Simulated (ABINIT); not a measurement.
# InS (Pnnm): G0W0 with ABINIT, start to end, part 3 of 3

Wanted: ground state, empty states, screening and self-energy for InS (Pnnm).

ABINIT 10.8.3; LDA and many-body steps on it, plane waves. Known limits of the many-body steps: not at the basis limit; no spin-orbit coupling; coarse k mesh.

So far. Step 3 (Bands along the symmetry lines): The gap is 0.550 eV, −0.477 eV from the run before at this level. Step 4 (Empty states on the mesh, 4×1×4 mesh, 169 bands): On this mesh the gap is 1.442 eV. The earlier step found 1.027 eV, so this mesh misses an edge.

The database entry behind the starting cell differs from later determinations by our own check (old, unrefined inner coordinates), so it need not match the best structure at ambient conditions.

## 5. Screening, 4×1×4 mesh, 155 bands, screening to 89.8 eV

The RPA dielectric matrix is built and inverted for each q.

This step: RPA screening on LDA, plane waves, norm-conserving pseudopotentials.

File run.abi:

```
acell 3*1.0 Angstrom
rprim 
  4.443000000000 0.000000000000 0.000000000000
  0.000000000000 10.642000000000 0.000000000000
  0.000000000000 0.000000000000 3.940000000000
ntypat 2
znucl 49 16
natom 8
typat 1 1 1 1 2 2 2 2
xred 
  0.125000000000 0.121000000000 0.000000000000
  0.875000000000 0.879000000000 0.000000000000
  0.625000000000 0.379000000000 0.500000000000
  0.375000000000 0.621000000000 0.500000000000
  0.995000000000 0.355000000000 0.000000000000
  0.005000000000 0.645000000000 0.000000000000
  0.495000000000 0.145000000000 0.500000000000
  0.505000000000 0.855000000000 0.500000000000
pp_dirpath "pseudos"
pseudos "In.upf, S.upf"
ecut 33
ngkpt 4 1 4
nshiftk 1
shiftk 0 0 0
kptopt 1
chksymbreak 0
istwfk *1
occopt 1
irdwfk 1
optdriver 3
nband 155
ecuteps 3.3
inclvkb 2
awtr 1
symchi 1
indata_prefix "in"
outdata_prefix "out"
tmpdata_prefix "tmp"
```

Command:

```console
OMP_NUM_THREADS=1 mpirun -n 4 abinit run.abi > log
```

Numbers of over 12 decimals in the logs are rounded to 6 here.

Log:

```text
.Version 10.8.3 of ABINIT. v10.8.2 released Aug 2026.

 Symmetries : space group Pn n m (# 58); Bravais oP (primitive ortho.)
[... echo of the input left out ...]
== DATASET  1 ==================================================================
-   mpi_nproc: 4, omp_nthreads: 1 (-1 if OMP is not activated)

--- !DatasetInfo
iteration_state: {dtset: 1, }
dimensions: {natom: 8, nkpt: 9, mband: 155, nsppol: 1, nspinor: 1, nspden: 1, mpw: 11428, }
cutoff_energies: {ecut:  33.0, pawecutdg:  -1.0, }
electrons: {nelect:   1.08000000E+02, charge:   0.00000000E+00, occopt:   1.00000000E+00, tsmear:   1.00000000E-02, }

 SCREENING: Calculation of the susceptibility and dielectric matrices

 Based on a program developped by R.W. Godby, V. Olevano, G. Onida, and L. Reining.
 Incorporated in ABINIT by V. Olevano, G.-M. Rignanese, and M. Torrent.
.Using double precision arithmetic ; gwpc =  8

[... cell and pseudopotentials left out ...]
--------------------------------------------------------------------------------

 ==== K-mesh for the wavefunctions ====
 Number of points in the irreducible wedge :     9
[... list of points left out ...]
 Together with  8 symmetry operations and time-reversal symmetry
 yields    16 points in the full Brillouin Zone.

 ==== Q-mesh for the screening function ====
 Number of points in the irreducible wedge :     9
[... list of points left out ...]
 Together with  8 symmetry operations and time-reversal symmetry
 yields    16 points in the full Brillouin Zone.

 setmesh: FFT mesh size selected  =    40x   80x   32
          total number of points  =       102400

 vcoul_init : cutoff-mode = AUXILIARY_FUNCTION
 q-points for optical limit:   1
     1)      0.000010    0.000020    0.000030

- screening: taking advantage of time-reversal symmetry
- Maximum band index for partially occupied states nbvw = 54
- Remaining bands to be divided among processors   nbcw = 101
- Number of bands treated by each node ~25

 Number of electrons calculated from density =  108.0000; Expected =  108.0000
 average of density, n =  0.085908
 r_s =    1.4059
 omega_plasma =   28.2730 [eV]

 calculating chi0 at frequencies [eV] :
  1    0.000000E+00    0.000000E+00
  2    0.000000E+00    2.827296E+01

--------------------------------------------------------------------------------
  q-point number  1        q = ( 0.000000, 0.000000, 0.000000) [r.l.u.]
--------------------------------------------------------------------------------
[... chi0 elements left out ...]
 For q-point:  0.000010 0.000020 0.000030
  dielectric constant =   8.4601
  dielectric constant without local fields =   9.5373

  Average fulfillment of the sum rule on Im[epsilon] for q-point    1 :     38.08  [%]
[... wings left out ...]
  q-point number  2        q = ( 0.250000, 0.000000, 0.000000) [r.l.u.]
--------------------------------------------------------------------------------
[... chi0 elements left out ...]
  Average fulfillment of the sum rule on Im[epsilon] for q-point    2 :     41.36  [%]

 [... 7 further q-points ...]
```

Elapsed: 5.8 min, on 4 MPI ranks of Arm Neoverse V1, shared host; peak memory 5.6 GiB; 23 min of CPU time.

Numbers from this step:

* ε∞ with local fields, on this mesh, along the program's q direction: 8.460
* the same without local fields: 9.537
* plasma frequency: 28.27 eV
* plane waves in the screening matrix: 353

Local fields lower ε∞ by 11 %. On a Γ-centred mesh this coarse the value itself is usually too large, while a short band sum pulls it down.

## 6. Self-energy, 4×1×4 mesh, 155 bands, screening to 89.8 eV

The self-energy is evaluated for the states that the input lists, and the levels follow from it, in one-shot runs by the linearised quasiparticle equation.

This step: G0W0 on LDA, plane waves, norm-conserving pseudopotentials.

run.abi, as its differences from that of step 5:

```diff
@@ -29,8 +29,17 @@
 irdwfk 1
-optdriver 3
+optdriver 4
 nband 155
+gwcalctyp 0
+ecutsigx 33
+symsigma 1
+nkptgw 2
+kptgw 
+  0.5000000000 0.0000000000 0.0000000000
+  0.0000000000 0.0000000000 0.0000000000
+bdgw 
+  53 56
+  53 56
 ecuteps 3.3
-inclvkb 2
-awtr 1
-symchi 1
+irdscr 1
+ppmodel 1
 indata_prefix "in"
```

Log:

```text
.Version 10.8.3 of ABINIT. v10.8.2 released Aug 2026.

 Symmetries : space group Pn n m (# 58); Bravais oP (primitive ortho.)
[... echo of the input left out ...]
== DATASET  1 ==================================================================
-   mpi_nproc: 4, omp_nthreads: 1 (-1 if OMP is not activated)

--- !DatasetInfo
iteration_state: {dtset: 1, }
dimensions: {natom: 8, nkpt: 9, mband: 155, nsppol: 1, nspinor: 1, nspden: 1, mpw: 11428, }
cutoff_energies: {ecut:  33.0, pawecutdg:  -1.0, }
electrons: {nelect:   1.08000000E+02, charge:   0.00000000E+00, occopt:   1.00000000E+00, tsmear:   1.00000000E-02, }

 SIGMA: Calculation of the GW corrections

 Based on a program developped by R.W. Godby, V. Olevano, G. Onida, and L. Reining.
 Incorporated in ABINIT by V. Olevano, G.-M. Rignanese, and M. Torrent.
.Using double precision arithmetic ; gwpc =  8

[... cell and pseudopotentials left out ...]
--------------------------------------------------------------------------------

 ==== K-mesh for the wavefunctions ====
 Number of points in the irreducible wedge :     9
[... list of points left out ...]
 Together with  8 symmetry operations and time-reversal symmetry
 yields    16 points in the full Brillouin Zone.

 ==== Q-mesh for screening function ====
 Number of points in the irreducible wedge :     9
[... list of points left out ...]
 Together with  8 symmetry operations and time-reversal symmetry
 yields    16 points in the full Brillouin Zone.

 vcoul_init : cutoff-mode = AUXILIARY_FUNCTION
 q-points for optical limit:   1
     1)      0.000010    0.000020    0.000030
 setmesh: FFT mesh size selected  =    54x  120x   48
          total number of points  =       311040

 Number of electrons calculated from density =  108.0000; Expected =  108.0000
 average of density, n =  0.085908
 r_s =    1.4059
 omega_plasma =   28.2730 [eV]

 === KS Band Gaps ===
  >>>> For spin  1
   Minimum direct gap =   2.0523 [eV], located at k-point      :   0.5000  0.0000  0.0000
   Fundamental gap    =   1.4424 [eV], Top of valence bands at :   0.5000  0.0000  0.0000
                                       Bottom of conduction at :   0.0000  0.0000  0.0000
 SIGMA fundamental parameters:
 PLASMON POLE MODEL  1
 number of plane-waves for SigmaX                11391
 number of plane-waves for SigmaC and W            353
 number of plane-waves for wavefunctions         11391
 number of bands                                   155
 number of independent spin polarizations            1
 number of spinorial components                      1
 number of k-points in IBZ                           9
 number of q-points in IBZ                           9
 number of symmetry operations                       8
 number of k-points in BZ                           16
 number of q-points in BZ                           16
 number of frequencies for dSigma/dE                 9
 frequency step for dSigma/dE [eV]                0.25
 number of omega for Sigma on real axis              0
 max omega for Sigma on real axis  [eV]           0.00
 zcut for avoiding poles [eV]                     0.10

 EPSILON^-1 parameters (SCR file):
 dimension of the eps^-1 matrix on file            353
 dimension of the eps^-1 matrix used               353
 number of plane-waves for wavefunctions         11391
 number of bands                                   155
 number of q-points in IBZ                           9
 number of frequencies                               2
 number of real frequencies                          1
 number of imag frequencies                          1

 matrix elements of self-energy operator (all in [eV])

 Perturbative Calculation

--- !SelfEnergy_ee
iteration_state: {dtset: 1, }
kpoint     : [   0.500,    0.000,    0.000, ]
spin       : 1
KS_gap     :    2.052
QP_gap     :    2.827
Delta_QP_KS:    0.775
data: !SigmaeeData |
     Band     E0 <VxcDFT>   SigX SigC(E0)      Z dSigC/dE  Sig(E)    E-E0       E
       53   4.932 -12.794 -14.024   1.376   0.791  -0.264 -12.679   0.115   5.047
       54   4.932 -12.794 -14.024   1.376   0.791  -0.264 -12.679   0.115   5.047
       55   6.984 -12.210  -8.359  -2.742   0.803  -0.246 -11.320   0.890   7.874
       56   6.984 -12.210  -8.359  -2.742   0.803  -0.246 -11.320   0.890   7.874

--- !SelfEnergy_ee
iteration_state: {dtset: 1, }
kpoint     : [   0.000,    0.000,    0.000, ]
spin       : 1
KS_gap     :    2.113
QP_gap     :    3.018
Delta_QP_KS:    0.904
data: !SigmaeeData |
     Band     E0 <VxcDFT>   SigX SigC(E0)      Z dSigC/dE  Sig(E)    E-E0       E
       53   4.039 -13.459 -16.252   2.621   0.771  -0.297 -13.591  -0.132   3.906
       54   4.261 -12.904 -14.811   1.960   0.780  -0.282 -12.863   0.041   4.302
       55   6.374 -13.131  -9.451  -2.491   0.795  -0.257 -12.186   0.945   7.319
       56   7.525 -13.439  -9.568  -2.742   0.784  -0.275 -12.553   0.885   8.410

== END DATASET(S) ==============================================================
================================================================================

 -outvars: echo values of variables after computation  --------
           etotal      0.0000000000E+00
            nband         155
             nkpt           9
          spgroup          58
 [... the other variables as echoed above ...]

 Calculation completed.
```

Wall time 27 s (4 MPI ranks); peak memory 3.1 GiB; 1.8 min of CPU time.

Numbers from this step:

```yaml
g0w0_gap_on_the_points_computed: 2.272 eV
starting_gap_on_the_mesh: 1.442 eV
k_of_the_valence_top: 0.5, 0, 0
k_of_the_conduction_bottom: 0, 0, 0
z_at_the_valence_top: 0.791
z_at_the_conduction_bottom: 0.795
least_direct_g0w0_gap_on_the_computed_points: 2.827 eV
```

The gap on the mesh goes from 1.44 eV to 2.27 eV, a correction of +0.83 eV. The start differs from the 1.03 eV found before because the two sample other k points.

Limits: finite bands, cutoff and mesh; no spin-orbit coupling; coarse k mesh. v1 is the top filled band, c1 the lowest empty one. Levels before and after the correction, in eV, zero at the valence-band top of each column:

```csv
,conduction bottom,valence top
Kohn-Sham,1.44,0.00
G0W0,2.27,0.00
```

```csv
,level,energy (eV)
Kohn-Sham,(0.5 0 0) v2-v1,0.000
Kohn-Sham,(0.5 0 0) c1-c2,2.052
Kohn-Sham,Γ v2,-0.893
Kohn-Sham,Γ v1,-0.671
Kohn-Sham,Γ c1,1.442
Kohn-Sham,Γ c2,2.593
G0W0,(0.5 0 0) v2-v1,0.000
G0W0,(0.5 0 0) c1-c2,2.827
G0W0,Γ v2,-1.141
G0W0,Γ v1,-0.745
G0W0,Γ c1,2.272
G0W0,Γ c2,3.363
```

## 7. Where the time went

Times are wall times on 4 MPI ranks of Arm Neoverse V1, shared host, good to a factor of about two.

```csv
step,time,share,memory (GiB)
ground state,2.9 min,17 %,0.59
bands along the symmetry lines,4.2 min,24 %,0.89
empty states on the mesh,4 min,23 %,0.64
screening,5.8 min,34 %,5.6
self-energy,27 s,3 %,3.1
```

## 8. Outcome

```json
{
  "LDA gap": "0.55 eV, indirect",
  "G0W0 gap on the mesh": "2.27 eV",
  "G0W0 gap over the zone (rigid shift)": "1.38 eV",
  "GW settings": "4×1×4 mesh, 155 bands, screening to 89.8 eV, Godby-Needs plasmon pole",
  "known limits": "not at the basis limit; no spin-orbit coupling; coarse k mesh"
}
```

**Reading.** G0W0 moves the gap on the mesh from 1.44 eV to 2.27 eV (+0.83 eV), with Z of 0.79 and 0.80 at the edges. The mesh misses the band edges by 0.89 eV in all; a rigid shift gives 1.38 eV for the zone. Local fields lower the RPA ε∞ on this mesh from 9.54 to 8.46; a Γ-centred mesh this coarse tends to raise both, most where the direct gap is narrow, while a short band sum lowers them. Only 2 of the mesh's irreducible points were corrected, so a valley elsewhere could overtake. Bands and cutoff are finite, so the gap is not at the basis limit. The miss can reach some tenths of an eV and take either sign; the mesh is an error of its own. In the G0W0 run levels were corrected at 2 k points alone, so a gap called «on the mesh» is the least over those, and an edge elsewhere would be missed. A denser mesh or path gives a starting gap of 0.55 eV: the GW mesh misses a band edge, so its gaps are not the fundamental one. The 4×1×4 mesh is coarse for this cell, which bears on the long-range parts of exchange and screening. The many-body steps are scalar-relativistic: spin-orbit coupling is not in them.

[Paths, hosts, dates, memory and timing lines, banners, echoed tables and standing remarks are left out of the program output.]

[Logs are printed without paths, hosts, clocks, repeated set-up lines and the standing remarks that a program may print on its own settings, such as how far it seeks lower states.]

[Runs of the session that timed out or met a known fault of the program may be left out.]

[Hosts, paths, dates, database ids (printed as entryN), source tags and the programs' standing remarks are cut or masked in the printed files.]

[G0W0 gaps are taken among the corrected bands and points alone; a level outside them can change the order at an edge.]

[Where the unnamed code stands beside ABINIT at settings called matched, ABINIT's density can come from a denser mesh and the files from another edition; pairs whose starting gaps differed by over 0.03 eV were left out, so agreement reads better than it is.]
